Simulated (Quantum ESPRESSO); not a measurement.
# BP (F-43m): phonons against volume

Aim: how the vibrations of BP shift with volume, and the expansion that follows.

Experimental results on record:
- volume expansion coefficient 9.6 1e-6/K near room temperature (given in “Thermal expansion coefficients of high thermal conducting BAs and BP materials (three times its linear coefficient)”, 2019, arxiv:1906.04101)

Program: Quantum ESPRESSO 7.5. Level of theory: DFT LDA, scalar-relativistic, plane waves, GBRV ultrasoft pseudopotentials. Results are calculated unless marked as measured.

## 1. The starting structure

It takes space group F-43m (No. 216, cubic). Conventional cell: a = 4.538 Å, b = 4.538 Å, c = 4.538 Å, α = 90.00°, β = 90.00°, γ = 90.00°. B has 4 P at 1.97 Å nearest. Nearest to P lie 4 B at 1.97 Å. Farther neighbours are not listed.

## 2. Probe on a coarse mesh

A cheap single point shows whether the cell is a metal or an insulator and how far it is from rest; that sets the k-mesh and the occupations of what follows.

probe.in

```
 &control
    calculation='scf',
    prefix='x',
    outdir='./tmp',
    pseudo_dir='./pseudo',
    tprnfor=.true.,
    tstress=.true.,
    verbosity='high',
 /
 &system
    ibrav=0,
    nat=2,
    ntyp=2,
    ecutwfc=40.0,
    ecutrho=240.0,
    occupations='smearing',
    smearing='gaussian',
    degauss=0.01,
 /
 &electrons
    conv_thr=1.0d-07,
    mixing_beta=0.7,
    electron_maxstep=100,
 /
ATOMIC_SPECIES
 B      10.8100  B.upf
 P      30.9738  P.upf
CELL_PARAMETERS angstrom
     0.000000000    2.269000000    2.269000000
     2.269000000    0.000000000    2.269000000
     2.269000000    2.269000000    0.000000000
ATOMIC_POSITIONS crystal
 B      0.000000000   0.000000000   0.000000000
 P      0.250000000   0.250000000   0.250000000
K_POINTS automatic
 6 6 6 0 0 0
```

The run is started by

```
$ OMP_NUM_THREADS=1 mpirun -n 8 pw.x -nk 8 -in probe.in > probe.out
```

What it wrote:

```text
Program PWSCF v.7.5

     This program is part of the open-source Quantum ESPRESSO suite
     for quantum simulation of materials; please cite
         "P. Giannozzi et al., J. Phys.:Condens. Matter 21 395502 (2009);
         "P. Giannozzi et al., J. Phys.:Condens. Matter 29 465901 (2017);
         "P. Giannozzi et al., J. Chem. Phys. 152 154105 (2020);
     in publications or presentations arising from this work. More details at

     Message from routine setup:
     using ibrav=0 with symmetry is DISCOURAGED, use correct ibrav instead

     G-vector sticks info
     --------------------
     sticks:   dense  smooth     PW     G-vecs:    dense   smooth      PW
     Sum         595     409    127                 9841     5329     965

     Using Slab Decomposition

     bravais-lattice index     =            0
     lattice parameter (alat)  =       6.0638  a.u.
     unit-cell volume          =     157.6631 (a.u.)^3
     number of atoms/cell      =            2
     number of atomic types    =            2
     number of electrons       =         8.00
     number of Kohn-Sham states=            8
     kinetic-energy cutoff     =      40.0000  Ry
     charge density cutoff     =     240.0000  Ry
     scf convergence threshold =      1.0E-07
     mixing beta               =       0.7000
     number of iterations used =            8  plain     mixing
     Exchange-correlation=  SLA  PZ   NOGX NOGC
                           (   1   1   0   0   0   0   0)

     celldm(1)=   6.063849  celldm(2)=   0.000000  celldm(3)=   0.000000
     celldm(4)=   0.000000  celldm(5)=   0.000000  celldm(6)=   0.000000

     crystal axes: (cart. coord. in units of alat)
               a(1) = (   0.000000   0.707107   0.707107 )
               a(2) = (   0.707107   0.000000   0.707107 )
               a(3) = (   0.707107   0.707107   0.000000 )

     reciprocal axes: (cart. coord. in units 2 pi/alat)
               b(1) = ( -0.707107  0.707107  0.707107 )
               b(2) = (  0.707107 -0.707107  0.707107 )
               b(3) = (  0.707107  0.707107 -0.707107 )

     PseudoPot. # 1 for B  read from file:
     ./pseudo/B.upf
     Pseudo is Ultrasoft + core correction, Zval =  3.0
     Using radial grid of  781 points,  4 beta functions with:
                l(1) =   0
                l(2) =   0
                l(3) =   1
                l(4) =   1
     Q(r) pseudized with  8 coefficients,  rinner =    1.100   1.100   1.100

     PseudoPot. # 2 for P  read from file:
     ./pseudo/P.upf
     Pseudo is Ultrasoft + core correction, Zval =  5.0
     Using radial grid of  903 points,  6 beta functions with:
                l(1) =   0
                l(2) =   0
                l(3) =   1
                l(4) =   1
                l(5) =   2
                l(6) =   2
     Q(r) pseudized with  8 coefficients,  rinner =    1.300   1.300   1.300
                                                       1.300   1.300

     atomic species   valence    mass     pseudopotential
     B                 3.00    10.81000     B ( 1.00)
     P                 5.00    30.97380     P ( 1.00)

     24 Sym. Ops. (no inversion) found

                                    s                        frac. trans.

      isym =  1     identity

 cryst.   s( 1) = (     1          0          0      )
                  (     0          1          0      )
                  (     0          0          1      )

 cart.    s( 1) = (  1.0000000 -0.0000000  0.0000000 )
                  ( -0.0000000  1.0000000  0.0000000 )
                  ( -0.0000000  0.0000000  1.0000000 )

      isym =  2     180 deg rotation - cart. axis [0,0,1]

 cryst.   s( 2) = (     0          1         -1      )
                  (     1          0         -1      )
                  (     0          0         -1      )

 cart.    s( 2) = ( -1.0000000  0.0000000  0.0000000 )
                  (  0.0000000 -1.0000000  0.0000000 )
                  (  0.0000000 -0.0000000  1.0000000 )

      isym =  3     180 deg rotation - cart. axis [0,1,0]

 cryst.   s( 3) = (     0         -1          1      )
                  (     0         -1          0      )
                  (     1         -1          0      )

 cart.    s( 3) = ( -1.0000000 -0.0000000 -0.0000000 )
                  (  0.0000000  1.0000000 -0.0000000 )
                  (  0.0000000  0.0000000 -1.0000000 )

      isym =  4     180 deg rotation - cart. axis [1,0,0]

 cryst.   s( 4) = (    -1          0          0      )
                  (    -1          0          1      )
                  (    -1          1          0      )

 cart.    s( 4) = (  1.0000000  0.0000000 -0.0000000 )
                  ( -0.0000000 -1.0000000 -0.0000000 )
                  ( -0.0000000 -0.0000000 -1.0000000 )

      isym =  5     120 deg rotation - cart. axis [-1,-1,-1]

 cryst.   s( 5) = (     0          0          1      )
[...]
cart.    s( 5) = (  0.0000000  1.0000000 -0.0000000 )
[...]
isym =  6     120 deg rotation - cart. axis [-1,1,1]

 cryst.   s( 6) = (     1         -1          0      )
[...]
cart.    s( 6) = ( -0.0000000 -1.0000000 -0.0000000 )
[...]
isym =  7     120 deg rotation - cart. axis [1,1,-1]

 cryst.   s( 7) = (    -1          1          0      )
[...]
cart.    s( 7) = ( -0.0000000  1.0000000  0.0000000 )
[...]
isym =  8     120 deg rotation - cart. axis [1,-1,1]

 cryst.   s( 8) = (     0          0         -1      )
[...]
cart.    s( 8) = (  0.0000000 -1.0000000  0.0000000 )
[...]
isym =  9     120 deg rotation - cart. axis [1,1,1]

 cryst.   s( 9) = (     0          1          0      )
[...]
cart.    s( 9) = ( -0.0000000  0.0000000  1.0000000 )
[...]
isym = 10     120 deg rotation - cart. axis [-1,1,-1]

 cryst.   s(10) = (    -1          0          1      )
[...]
cart.    s(10) = (  0.0000000 -0.0000000  1.0000000 )
[...]
isym = 11     120 deg rotation - cart. axis [1,-1,-1]

 cryst.   s(11) = (     1          0         -1      )
[...]
cart.    s(11) = (  0.0000000  0.0000000 -1.0000000 )
[...]
isym = 12     120 deg rotation - cart. axis [-1,-1,1]

 cryst.   s(12) = (     0         -1          0      )
[...]
cart.    s(12) = ( -0.0000000 -0.0000000 -1.0000000 )
[...]
isym = 13     inv. 180 deg rotation - cart. axis [1,1,0]

[...]
occupation numbers
     1.0000   1.0000   1.0000   1.0000   0.0000   0.0000   0.0000   0.0000

          k = 0.1179 0.1179-0.1179 (   661 PWs)   bands (ev):

    -5.8858   6.1981   8.3570   8.3570  12.9976  13.2886  13.2886  17.6234

     occupation numbers
     1.0000   1.0000   1.0000   1.0000   0.0000   0.0000   0.0000   0.0000

          k = 0.2357 0.2357-0.2357 (   658 PWs)   bands (ev):

    -4.4688   2.3114   7.5577   7.5577  12.8916  13.8306  13.8306  18.9493

     occupation numbers
     1.0000   1.0000   1.0000   1.0000   0.0000   0.0000   0.0000   0.0000

          k =-0.3536-0.3536 0.3536 (   652 PWs)   bands (ev):

    -3.0526   0.0039   7.2700   7.2700  12.7833  13.6831  13.6831  18.9402

     occupation numbers
     1.0000   1.0000   1.0000   1.0000   0.0000   0.0000   0.0000   0.0000

          k = 0.2357 0.0000-0.0000 (   673 PWs)   bands (ev):

    -5.7191   7.1163   7.2900   7.2900  11.4076  14.8277  14.8277  15.8414

     occupation numbers
     1.0000   1.0000   1.0000   1.0000   0.0000   0.0000   0.0000   0.0000

          k = 0.3536 0.1179-0.1179 (   675 PWs)   bands (ev):

    -4.5967   3.7332   6.4950   6.5085  11.9035  15.1424  15.5856  15.8937

     occupation numbers
     1.0000   1.0000   1.0000   1.0000   0.0000   0.0000   0.0000   0.0000

          k =-0.2357-0.4714 0.4714 (   678 PWs)   bands (ev):

    -2.9056   0.7096   5.4531   6.4487  12.2461  15.3216  15.4101  17.8436

     occupation numbers
     1.0000   1.0000   1.0000   1.0000   0.0000   0.0000   0.0000   0.0000

          k =-0.1179-0.3536 0.3536 (   672 PWs)   bands (ev):

    -3.4570   1.5530   5.0009   7.1333  12.9066  14.7752  15.2572  18.7465

     occupation numbers
     1.0000   1.0000   1.0000   1.0000   0.0000   0.0000   0.0000   0.0000

          k = 0.0000-0.2357 0.2357 (   662 PWs)   bands (ev):

[...]
occupation numbers
[...]
k = 0.4714 0.0000-0.0000 (   680 PWs)   bands (ev):

[...]
occupation numbers
[...]
k =-0.1179-0.5893 0.5893 (   674 PWs)   bands (ev):

[...]
occupation numbers
[...]
k =-0.0000-0.4714 0.4714 (   680 PWs)   bands (ev):

[...]
occupation numbers
[...]
k =-0.7071 0.0000 0.0000 (   692 PWs)   bands (ev):

    -1.5564   0.5308   4.9101   4.9101  10.3173  10.5576  20.9677  20.9677

     occupation numbers
     1.0000   1.0000   1.0000   1.0000   0.0000   0.0000   0.0000   0.0000

          k =-0.2357-0.4714 0.7071 (   670 PWs)   bands (ev):

    -3.2491   2.5533   4.0115   5.7545  12.9587  14.4448  15.4571  18.4259

     occupation numbers
     1.0000   1.0000   1.0000   1.0000   0.0000   0.0000   0.0000   0.0000

          k =-0.1179-0.3536 0.5893 (   682 PWs)   bands (ev):

    -1.9481   0.9628   3.5255   5.0361  13.4364  14.6734  17.5142  18.0903

     occupation numbers
     1.0000   1.0000   1.0000   1.0000   0.0000   0.0000   0.0000   0.0000

          k =-0.7071 0.2357 0.0000 (   682 PWs)   bands (ev):

    -1.3521   0.9053   3.7085   3.8226  12.7927  13.3628  18.0653  18.6766

     occupation numbers
     1.0000   1.0000   1.0000   1.0000   0.0000   0.0000   0.0000   0.0000

     the Fermi energy is     9.6417 ev

!    total energy              =     -22.00833859 Ry
     estimated scf accuracy    <          5.7E-09 Ry
     smearing contrib. (-TS)   =      -0.00000000 Ry
     internal energy E=F+TS    =     -22.00833859 Ry

     The total energy is F=E-TS. E is the sum of the following terms:
     one-electron contribution =       6.69659763 Ry
     hartree contribution      =       1.26204087 Ry
     xc contribution           =      -8.98373754 Ry
     ewald contribution        =     -20.98323955 Ry

     convergence has been achieved in   6 iterations

     Forces acting on atoms (cartesian axes, Ry/au):

     atom    1 type  1   force =    -0.00000000    0.00000000   -0.00000000
     atom    2 type  2   force =     0.00000000   -0.00000000    0.00000000
     The non-local contrib.  to forces
     atom    1 type  1   force =    -0.00000000    0.00000000   -0.00000000
     atom    2 type  2   force =    -0.00000000   -0.00000000   -0.00000000
     The ionic contribution  to forces
     atom    1 type  1   force =     0.00000000   -0.00000000   -0.00000000
     atom    2 type  2   force =    -0.00000000   -0.00000000   -0.00000000
     The local contribution  to forces
     atom    1 type  1   force =     0.00000000   -0.00000000    0.00000000
     atom    2 type  2   force =     0.00000000   -0.00000000    0.00000000
     The core correction contribution to forces
     atom    1 type  1   force =     0.00000000   -0.00000000    0.00000000
     atom    2 type  2   force =     0.00000000    0.00000000   -0.00000000
     The Hubbard contrib.    to forces
     atom    1 type  1   force =     0.00000000    0.00000000    0.00000000
     atom    2 type  2   force =     0.00000000    0.00000000    0.00000000
     The SCF correction term to forces
     atom    1 type  1   force =     0.00000000   -0.00000000   -0.00000000
     atom    2 type  2   force =     0.00000000    0.00000000    0.00000000

     Total force =     0.000000     Total SCF correction =     0.000000

     Computing stress (Cartesian axis) and pressure

          total   stress  (Ry/bohr**3)                   (kbar)     P=      -48.06
  -0.00032668  -0.00000000  -0.00000000          -48.06       -0.00       -0.00
  -0.00000000  -0.00032668  -0.00000000           -0.00      -48.06       -0.00
  -0.00000000  -0.00000000  -0.00032668           -0.00       -0.00      -48.06

     kinetic stress (kbar)   5532.62     -0.00     -0.00
                               -0.00   5532.62     -0.00
                               -0.00     -0.00   5532.62

     local   stress (kbar)   -876.60     -0.00     -0.00
                               -0.00   -876.60     -0.00
                               -0.00     -0.00   -876.60

     nonloc. stress (kbar)   3395.93      0.00      0.00
                                0.00   3395.93      0.00
                                0.00      0.00   3395.93

     hartree stress (kbar)    392.51      0.00      0.00
                                0.00    392.51      0.00
                                0.00      0.00    392.51

     exc-cor stress (kbar)   1180.57      0.00      0.00
                                0.00   1180.57      0.00
                                0.00      0.00   1180.57

     corecor stress (kbar)  -3147.06     -0.00     -0.00
                               -0.00  -3147.06     -0.00
                               -0.00     -0.00  -3147.06

     ewald   stress (kbar)  -6526.03      0.00      0.00
                                0.00  -6526.03      0.00
                                0.00      0.00  -6526.03

     hubbard stress (kbar)      0.00      0.00      0.00
                                0.00      0.00      0.00
                                0.00      0.00      0.00

     DFT-D   stress (kbar)      0.00      0.00      0.00
[...]
XDM     stress (kbar)      0.00      0.00      0.00
[...]
dft-nl  stress (kbar)      0.00      0.00      0.00
                                0.00      0.00      0.00
                                0.00      0.00      0.00

     TS-vdW  stress (kbar)      0.00      0.00      0.00
                                0.00      0.00      0.00
                                0.00      0.00      0.00

     MDB     stress (kbar)      0.00      0.00      0.00
                                0.00      0.00      0.00
                                0.00      0.00      0.00

     3D-RISM stress (kbar)      0.00      0.00      0.00
                                0.00      0.00      0.00
                                0.00      0.00      0.00

     Writing all to output data dir ./tmp/x.save/ :
     XML data file, charge density, pseudopotentials, collected wavefunctions

   JOB DONE.
```

Run time: 1.5 s. Hardware: 8 MPI ranks of Intel Xeon 6975P-C (Granite Rapids), shared host.

A gap read on the k-mesh alone can miss the band edges.

Numbers from this step:

```
volume per atom   : 11.68 Å³
pressure          : -4.806 GPa
gap on the k-mesh : 1.298 eV
```

The start is under -4.8 GPa at this level and looks like an insulator or semiconductor on this mesh.

(Continued in part 2 of 9.)

[Logs are printed without paths, hosts, clocks, repeated set-up lines and the standing remarks that a program may print on its own settings, such as how far it seeks lower states.]

[Hosts, paths, dates, database ids (printed as entryN), source tags and the programs' standing remarks are cut or masked in the printed files.]

[A step with changed settings may run another functional than the one named; its input shows which.]

[Of the runs on displaced cells, only some may be shown.]
